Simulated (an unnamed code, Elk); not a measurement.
# In2O (model structure): what the settings do to the optical spectrum

How far do the settings move the optical read-outs of In2O (model structure)? The structure is a model built here, which may or may not match a known phase. It was built so: All S replaced by O and Tl replaced by In in the P-3m1 structure of Tl2S. The cell is first relaxed with the unnamed code.

Main program and level: Elk 11.2.3 (patched build); DFT, PBEsol, all-electron APW+lo, Dirac cores, scalar-relativistic bands, independent-particle optical response without local fields.

### 1. Set-up

It takes space group P-3m1 (No. 164, trigonal). The conventional cell has a = 3.635 Å, b = 3.635 Å, c = 5.442 Å, α = 90.00°, β = 90.00°, γ = 120.00°. In has 3 O at 2.57 Å nearest. Nearest to O lie 6 In at 2.57 Å. All S replaced by O and Tl replaced by In in the P-3m1 structure of Tl2S. Farther neighbours and most contacts between anions are not listed.

### 2. Relaxation

The structure was built or cut out here, so it is relaxed before any spectrum is computed.

This step: DFT, PBEsol, plane-wave PAW, default files, scalar-relativistic, relaxation (unnamed code).

input.yaml reads:

```yaml
crystal:
  lattice:
    - [3.63474684, 0.0, 0.0]
    - [-1.81737342, 3.1477831, 0.0]
    - [0.0, 0.0, 5.44164979]
  atoms:
    - { symbol: In, position: [0.66666667, 0.33333333, 0.2742] }
    - { symbol: In, position: [0.33333333, 0.66666667, 0.7258] }
    - { symbol: O, position: [0.0, 0.0, 0.0] }
kpoints:
  mp_grid: { grid: [7, 7, 4] }
scf:
  occupations: { method: fermi_dirac, width: 0.05 }
hamiltonian:
  xc: pbesol
output:
  forces: true
  stress: true
relax:
  f_tol: 0.02
  max_steps: 50
  cell: {}
```

The run is started by

```console
$ dft run input.yaml --threads 2 --pin off --max-ram 5120MiB --backend cpu --events-out ev --progress --plain --runs-dir out
```

Numbers of over 12 decimals in the logs are rounded to 6 here.

The log of the run:

```text
Engine: dft, aarch64-unknown-linux-gnu
Pseudopotentials: kind: paw
Pseudopotential: In, paw, valence charge 13, recommended cutoff 420 eV (normal), In.paw
Pseudopotential: O, paw, valence charge 6, recommended cutoff 420 eV (normal), O.paw
Functional definition: PBEsol
  exchange = pbesol_x
  correlation = pbesol_c
Crystal: 3 atoms, lattice volume = 62.260 Å³
[...]
F+E_penalty+E_count = -11611.09785323 eV   max|allowed force component| = 5.326e-4 eV/Å   (the final SCF, on the basis selected at the relaxed cell)
  cell:  # Å, volume = 58.0325 Å³
    - [3.218472, 0, 0]
    - [-1.609236, 2.787279, 0]
    - [0, 0, 6.469057]
  atoms:
    - { symbol: In, position: [0.666667, 0.333333, 0.239318] }
    - { symbol: In, position: [0.333333, 0.666667, 0.760682] }
    - { symbol: O, position: [0, 0, 0] }
[key lines of the parts left out:]
SCF converged after 8 iterations
Free energy (F): -11611.097853 eV
Fermi energy:    9.859107 eV
P = ⅓ Tr σ = 0.0126 GPa (0.126 kbar)
```

The job ended after 16 s (2 threads of Arm Neoverse V2, shared host; peak memory 0.34 GiB).

The steps of the relaxation:

```csv
step,energy less that of the first step (eV),largest force component (eV/Å),pressure (GPa),volume (Å³)
1,0.0000,0.8682,-6.19,62.26
2,-0.0693,1.0893,3.39,57.27
3,-0.1853,0.1763,0.26,55.39
4,-0.1883,0.0331,-0.23,56.49
5,-0.1894,0.0066,-0.03,56.21
6,-0.1898,0.0033,0.05,56.13
7,-0.2149,0.1814,1.07,55.24
8,-0.2674,0.0478,1.09,55.65
9,-0.2976,0.0809,0.17,56.31
10,-0.3168,0.1061,-0.28,56.59
11,-0.2983,0.2757,-0.38,58.80
12,-0.3178,0.0080,0.02,56.72
13*,-0.3403,0.0118,0.44,56.72
14,-0.3467,0.0218,0.56,57.07
15,-0.3465,0.0328,-0.21,57.98
16,-0.3468,0.0016,0.00,57.89
17*,-0.3493,0.0007,0.06,57.89
18,-0.3492,0.0006,0.01,58.03
19*,-0.3494,0.0005,0.01,58.03
```

Relaxation steps marked * repeat the geometry before them on a plane-wave basis chosen anew for their cell, so energy and pressure can jump there. Relaxation step 11 was tried and not accepted.

The run keeps the 12 symmetry operations that it works with, so distortions that break them were not tested.

```csv
cell as run,before,after,change
a (Å),3.635,3.218,-11.5 %
b (Å),3.635,3.218,-11.5 %
c (Å),5.442,6.469,+18.9 %
volume (Å³/atom),20.75,19.34,-6.8 %
```

The atoms that moved most (Å, as changes of fractional coordinates times the final cell):

```csv
atom,dx,dy,dz,length
In1,0.000,0.000,-0.226,0.226
In2,0.000,0.000,0.226,0.226
```

The relaxed structure:

```xyz
3
Lattice="3.2185 0.0000 0.0000 -1.6092 2.7873 0.0000 0.0000 0.0000 6.4691" Properties=species:S:1:pos:R:3 pbc="T T T"
In    1.6092    0.9291    1.5482
In    0.0000    1.8582    4.9209
O     0.0000    0.0000    0.0000
```

The relaxation ends with a largest force component of 5.3e-4 eV/Å and a pressure of 0.01 GPa.

### 3. Ground state

The self-consistent density comes first; it also tells whether there is a gap, which decides the occupations and the need for a Drude term.

This step: DFT, PBEsol, all-electron APW+lo, Dirac cores, scalar-relativistic bands, ground state (Elk 11.2.3 (patched build)).

elk.in reads:

```
tasks
  0
  120

xctype
  22

nempty
  10

lorbcnd
  .true.

rgkmax
  7.0

swidth
  0.0018375

maxscl
  100

epsengy
  1e-05

sppath
  './'

avec
  6.0820312834 0.0000000000 0.0000000000
  -3.0410156417 5.2671935980 0.0000000000
  0.0000000000 0.0000000000 12.2247456298

atoms
  2
  'In.in'
  2
  0.6666666667 0.3333333333 0.2393179784   0.000 0.000 0.000
  0.3333333333 0.6666666667 0.7606820216   0.000 0.000 0.000
  'O.in'
  1
  0.0000000000 1.0000000000 0.0000000000   0.000 0.000 0.000

ngridk
  7 7 3

vkloff
  0.5000 0.5000 0.5000
```

The run is started by

```console
$ OMP_NUM_THREADS=2 elk
```

The log of the run:

```text
┌─────────────────────────┐
│ Elk code version 11.2.3 │
└─────────────────────────┘

All units are atomic (Hartree, Bohr, etc.)

┌─────────────────────────────────────────────────┐
│ Ground-state run starting from atomic densities │
└─────────────────────────────────────────────────┘

Lattice vectors :
   6.082031283       0.000000000       0.000000000
  -3.041015642       5.267193598       0.000000000
   0.000000000       0.000000000       12.22474563

Reciprocal lattice vectors :
   1.033073494      0.5964452597      -0.000000000
[...]
muffin-tins (core leakage)
  species : 1 (In)
[...]
atom 2                    :    47.30037836     (  0.1301541427E-03)
  species : 2 (O)
   atom 1                    :    7.562709579     ( -0.2721802592E-06)
 total in muffin-tins        :    102.1634663
 total calculated charge     :    105.9976676
 total charge                :    106.0000000
 error                       :   0.2332367071E-02

┌──────────────────────────────┐
│ Self-consistent loop stopped │
└──────────────────────────────┘

Warning : core states of species 1 leak from the muffin-tin :   0.1301541427E-03

Wrote STATE.OUT
[key lines of the parts left out:]
total energy                :     -11836.192263434
```

Numbers from this step:

| Item | Value |
| --- | --- |
| total energy | -11836 Ha |
| Fermi energy | 5.375 eV |
| DOS at the Fermi level | 0.6764 states/eV/cell |

There are states at the Fermi level within the smearing, so the occupations stay smeared and the carriers get a Drude term.

### 4. Independent particles

With the density converged, the vertical transitions are summed over the zone.

This step: DFT, PBEsol, all-electron APW+lo, Dirac cores, scalar-relativistic bands, independent-particle optical response without local fields (Elk 11.2.3 (patched build)).

elk.in: that of step 3 with these lines changed.

```diff
@@ -1,4 +1,10 @@
 tasks
-  0
-  120
+  121
+
+optcomp
+  1 1
+  3 3
+
+intraband
+  .true.
 
@@ -17,9 +23,7 @@
 swidth
-  0.0018375
+  0.0055124
 
-maxscl
-  100
-
-epsengy
-  1e-05
+wplot
+  400 100 0
+  0.0 0.55124
```

The run is started by

```console
$ OMP_NUM_THREADS=2 elk
```

The log of the run:

```text
┌─────────────────────────────────┐
│ Elk code version 11.2.3 started │
└─────────────────────────────────┘

Info(readinput): the functional depends on the density's gradient
 muffin-tin radial points multiplied by    2.00000
 (not where nrmtscf is given)

┌────────────────────┐
│ Current task : 121 │
└────────────────────┘

Info(dielectric):
 dielectric tensor written to EPSILON_ij.OUT
 optical conductivity written to SIGMA_ij.OUT
 plasma frequency written to PLASMA_ij.OUT
 for components
  i = 1, j = 1
  i = 3, j = 3

┌──────────────────┐
│ Elk code stopped │
└──────────────────┘
```

Numbers from this step:

- Drude plasma energy, first axis: 3.982 eV

The Im ε has structure finer than the step of the table below, so its rows give means over 0.5 eV, whole bins alone (the curve runs from 0.3 to 15.0 eV). Peaks (eV: height): E ∥ x 1.61: 23.6, 2.92: 12.1; E ∥ z 1.54: 15.4, 2.29: 9.78, 3.34: 15.7.

Sum at mesh points, not converged in k. Table of Im ε by photon energy; means over each step:

```csv
photon energy (eV),E ∥ x,E ∥ z
1.0,22.2,22.6
1.5,19.2,14.1
2.0,14.1,8.83
2.5,8.95,8.32
3.0,10.9,9.24
3.5,8.82,12.8
4.0,7.60,9.08
4.5,4.70,6.83
5.0,4.52,6.25
5.5,3.89,5.40
6.0,3.58,4.99
6.5,3.10,4.63
7.0,2.70,3.24
7.5,2.21,2.03
8.0,2.09,1.76
8.5,1.95,1.62
9.0,1.78,1.36
9.5,1.88,1.72
10.0,1.58,1.47
10.5,1.17,1.31
11.0,1.14,1.10
11.5,1.04,0.998
12.0,0.836,1.02
12.5,0.815,1.23
13.0,0.780,0.668
13.5,0.604,0.389
14.0,0.722,0.379
14.5,0.728,0.464
```

### 5. Broadening, 0.5 eV

In Elk the same width broadens the lines, damps the carriers and smears the Fermi surface, so the Drude weight can move with it.

elk.in: that of step 4 with these lines changed.

```diff
@@ -23,3 +23,3 @@
 swidth
-  0.0055124
+  0.0183747
```

The run is started by

```console
$ OMP_NUM_THREADS=2 elk
```

The log of the run:

```text
┌─────────────────────────────────┐
│ Elk code version 11.2.3 started │
└─────────────────────────────────┘

Info(readinput): the functional depends on the density's gradient
 muffin-tin radial points multiplied by    2.00000
 (not where nrmtscf is given)

┌────────────────────┐
│ Current task : 121 │
└────────────────────┘

Info(dielectric):
 dielectric tensor written to EPSILON_ij.OUT
 optical conductivity written to SIGMA_ij.OUT
 plasma frequency written to PLASMA_ij.OUT
 for components
  i = 1, j = 1
  i = 3, j = 3

┌──────────────────┐
│ Elk code stopped │
└──────────────────┘
```

Read-outs, printed or worked out from the files:

```
Drude plasma energy, first axis : 5.066 eV
```

The Im ε, E ∥ x has structure finer than the step of the table below, so its rows give means over 0.5 eV, whole bins alone (the curve runs from 0.3 to 15.0 eV). Peaks (eV: height): base run 1.61: 23.6, 2.92: 12.1.

The runs together, line E ∥ x. The Im ε, E ∥ x by photon energy; means over each step:

```csv
photon energy (eV),base run,"broadening, 0.5 eV"
1.0,22.2,31.2
1.5,19.2,19.4
2.0,14.1,14.3
2.5,8.95,10.9
3.0,10.9,9.83
3.5,8.82,8.49
4.0,7.60,7.02
4.5,4.70,5.48
5.0,4.52,4.62
5.5,3.89,4.07
6.0,3.58,3.63
6.5,3.10,3.16
7.0,2.70,2.77
7.5,2.21,2.41
8.0,2.09,2.19
8.5,1.95,2.01
9.0,1.78,1.86
9.5,1.88,1.78
10.0,1.58,1.57
10.5,1.17,1.33
11.0,1.14,1.20
11.5,1.04,1.07
12.0,0.836,0.942
12.5,0.815,0.875
13.0,0.780,0.807
13.5,0.604,0.732
14.0,0.722,0.739
14.5,0.728,0.731
```

The Drude plasma energy along the first axis goes from 3.98 to 5.07 eV.

### 6. Ground state for the next step

The same ground state, with the settings of the next step.

This step: DFT, PBEsol, all-electron APW+lo, Dirac cores, scalar-relativistic bands, ground state (Elk 11.2.3 (patched build)).

elk.in: that of step 5 with these lines changed.

```diff
@@ -1,10 +1,4 @@
 tasks
-  121
-
-optcomp
-  1 1
-  3 3
-
-intraband
-  .true.
+  1
+  120
 
@@ -14,3 +8,3 @@
 nempty
-  10
+  1
 
@@ -23,7 +17,9 @@
 swidth
-  0.0183747
+  0.0018375
 
-wplot
-  400 100 0
-  0.0 0.55124
+maxscl
+  100
+
+epsengy
+  1e-05
```

The run is started by

```console
$ OMP_NUM_THREADS=2 elk
```

The log of the run:

```text
artree                     :      3615.2878202263
 Madelung                    :     -14380.796979314
 xc potential                :     -424.44689168506
 exchange                    :     -316.65757603504
 correlation                 :     -6.284802
 electron entropic           :    -0.20391975767137E-03
 total energy                :     -11836.192263539

Density of states at Fermi energy :    18.40546349
 (states/Hartree/unit cell)

Estimated indirect band gap :   0.4738634505E-02
 from k-point 22 to k-point 10
[...]
muffin-tins (core leakage)
  species : 1 (In)
[...]
atom 2                    :    47.30037836     (  0.1301541424E-03)
  species : 2 (O)
   atom 1                    :    7.562709569     ( -0.2721799786E-06)
 total in muffin-tins        :    102.1634663
 total calculated charge     :    105.9976676
 total charge                :    106.0000000
 error                       :   0.2332367058E-02

┌──────────────────────────────┐
│ Self-consistent loop stopped │
└──────────────────────────────┘

Warning : core states of species 1 leak from the muffin-tin :   0.1301541424E-03

Wrote STATE.OUT
[key lines of the parts left out:]
total energy                :     -11836.192263540
```

### 7. A changed input

In this try the input is made faulty on purpose, to show what that does.

This step: DFT, PBEsol, all-electron APW+lo, Dirac cores, scalar-relativistic bands, independent-particle optical response without local fields (Elk 11.2.3 (patched build)).

elk.in: that of step 6 with these lines changed.

```diff
@@ -1,4 +1,10 @@
 tasks
-  1
-  120
+  121
+
+optcomp
+  1 1
+  3 3
+
+intraband
+  .true.
 
@@ -17,9 +23,7 @@
 swidth
-  0.0018375
+  0.0055124
 
-maxscl
-  100
-
-epsengy
-  1e-05
+wplot
+  400 100 0
+  0.0 0.55124
```

The run is started by

```console
$ OMP_NUM_THREADS=2 elk
```

The log of the run:

```text
┌─────────────────────────────────┐
│ Elk code version 11.2.3 started │
└─────────────────────────────────┘

Info(readinput): the functional depends on the density's gradient
 muffin-tin radial points multiplied by    2.00000
 (not where nrmtscf is given)

┌────────────────────┐
│ Current task : 121 │
└────────────────────┘

Info(dielectric):
 dielectric tensor written to EPSILON_ij.OUT
 optical conductivity written to SIGMA_ij.OUT
 plasma frequency written to PLASMA_ij.OUT
 for components
  i = 1, j = 1
  i = 3, j = 3

┌──────────────────┐
│ Elk code stopped │
└──────────────────┘
```

The run finished. A setting was moved off its sound value on purpose, so it serves as a test and not as the result.

The fault put into the input: too few empty states.

The base run's input doesn't have this fault.

The Drude plasma energy along the first axis stays at 3.98 eV.

The Im ε, E ∥ x has structure finer than the step of the table below, so its rows give means over 0.5 eV, whole bins alone (the curve runs from 0.3 to 15.0 eV). Peaks (eV: height): sound run 1.61: 23.6, 2.92: 12.1; this run 1.61: 23.6, 2.92: 12.1.

The runs together, line E ∥ x. Table of Im ε, E ∥ x by photon energy; means over each step:

```csv
photon energy (eV),sound run,this run
1.0,22.2,22.2
1.5,19.2,19.2
2.0,14.1,14.1
2.5,8.95,8.95
3.0,10.9,10.9
3.5,8.82,8.81
4.0,7.60,7.59
4.5,4.70,4.69
5.0,4.52,4.50
5.5,3.89,3.83
6.0,3.58,3.42
6.5,3.10,2.84
7.0,2.70,2.45
7.5,2.21,1.91
8.0,2.09,1.90
8.5,1.95,1.72
9.0,1.78,1.48
9.5,1.88,1.44
10.0,1.58,0.982
10.5,1.17,0.496
11.0,1.14,0.407
11.5,1.04,0.339
12.0,0.836,0.312
12.5,0.815,0.265
13.0,0.780,0.189
13.5,0.604,0.0936
14.0,0.722,0.148
14.5,0.728,0.191
```

### 8. Outcome

```
Drude plasma energy, first axis : 3.98 eV
```

The Drude plasma energy along the first axis moves in “broadening, 0.5 eV” (+27 %). Along x the bare Drude plasma energy is 4.0 eV; Re ε first rises through zero at 1.39 eV, far lower, because interband transitions screen the carriers. Im ε is 16 there, so the loss peak at that energy is weak. The carriers' damping of 0.15 eV is typed, not computed; at 0.8 eV the carriers give 19 % of Im ε along the first axis; the rest comes from the sum over bands, which at low energy also holds close bands and the noise of the mesh. Spin-orbit coupling is left out although heavy atoms are present. In the base run the sum runs over mesh points 0.32 Å⁻¹ apart with no interpolation, so peaks are partly noise of the mesh, and the Drude plasma energy, a sum over the Fermi surface, isn't converged. Besides steps told in other documents, this task had 3 runs with a known fault of program or setting; those not told in a step above aren't shown.

[Machine, clock and banner lines and Python warnings are left out of the logs.]

[Logs are printed without paths, hosts, clocks, repeated set-up lines and the standing remarks that a program may print on its own settings, such as how far it seeks lower states.]

[Hosts, paths, dates, database ids (printed as entryN), source tags and the programs' standing remarks are cut or masked in the printed files.]
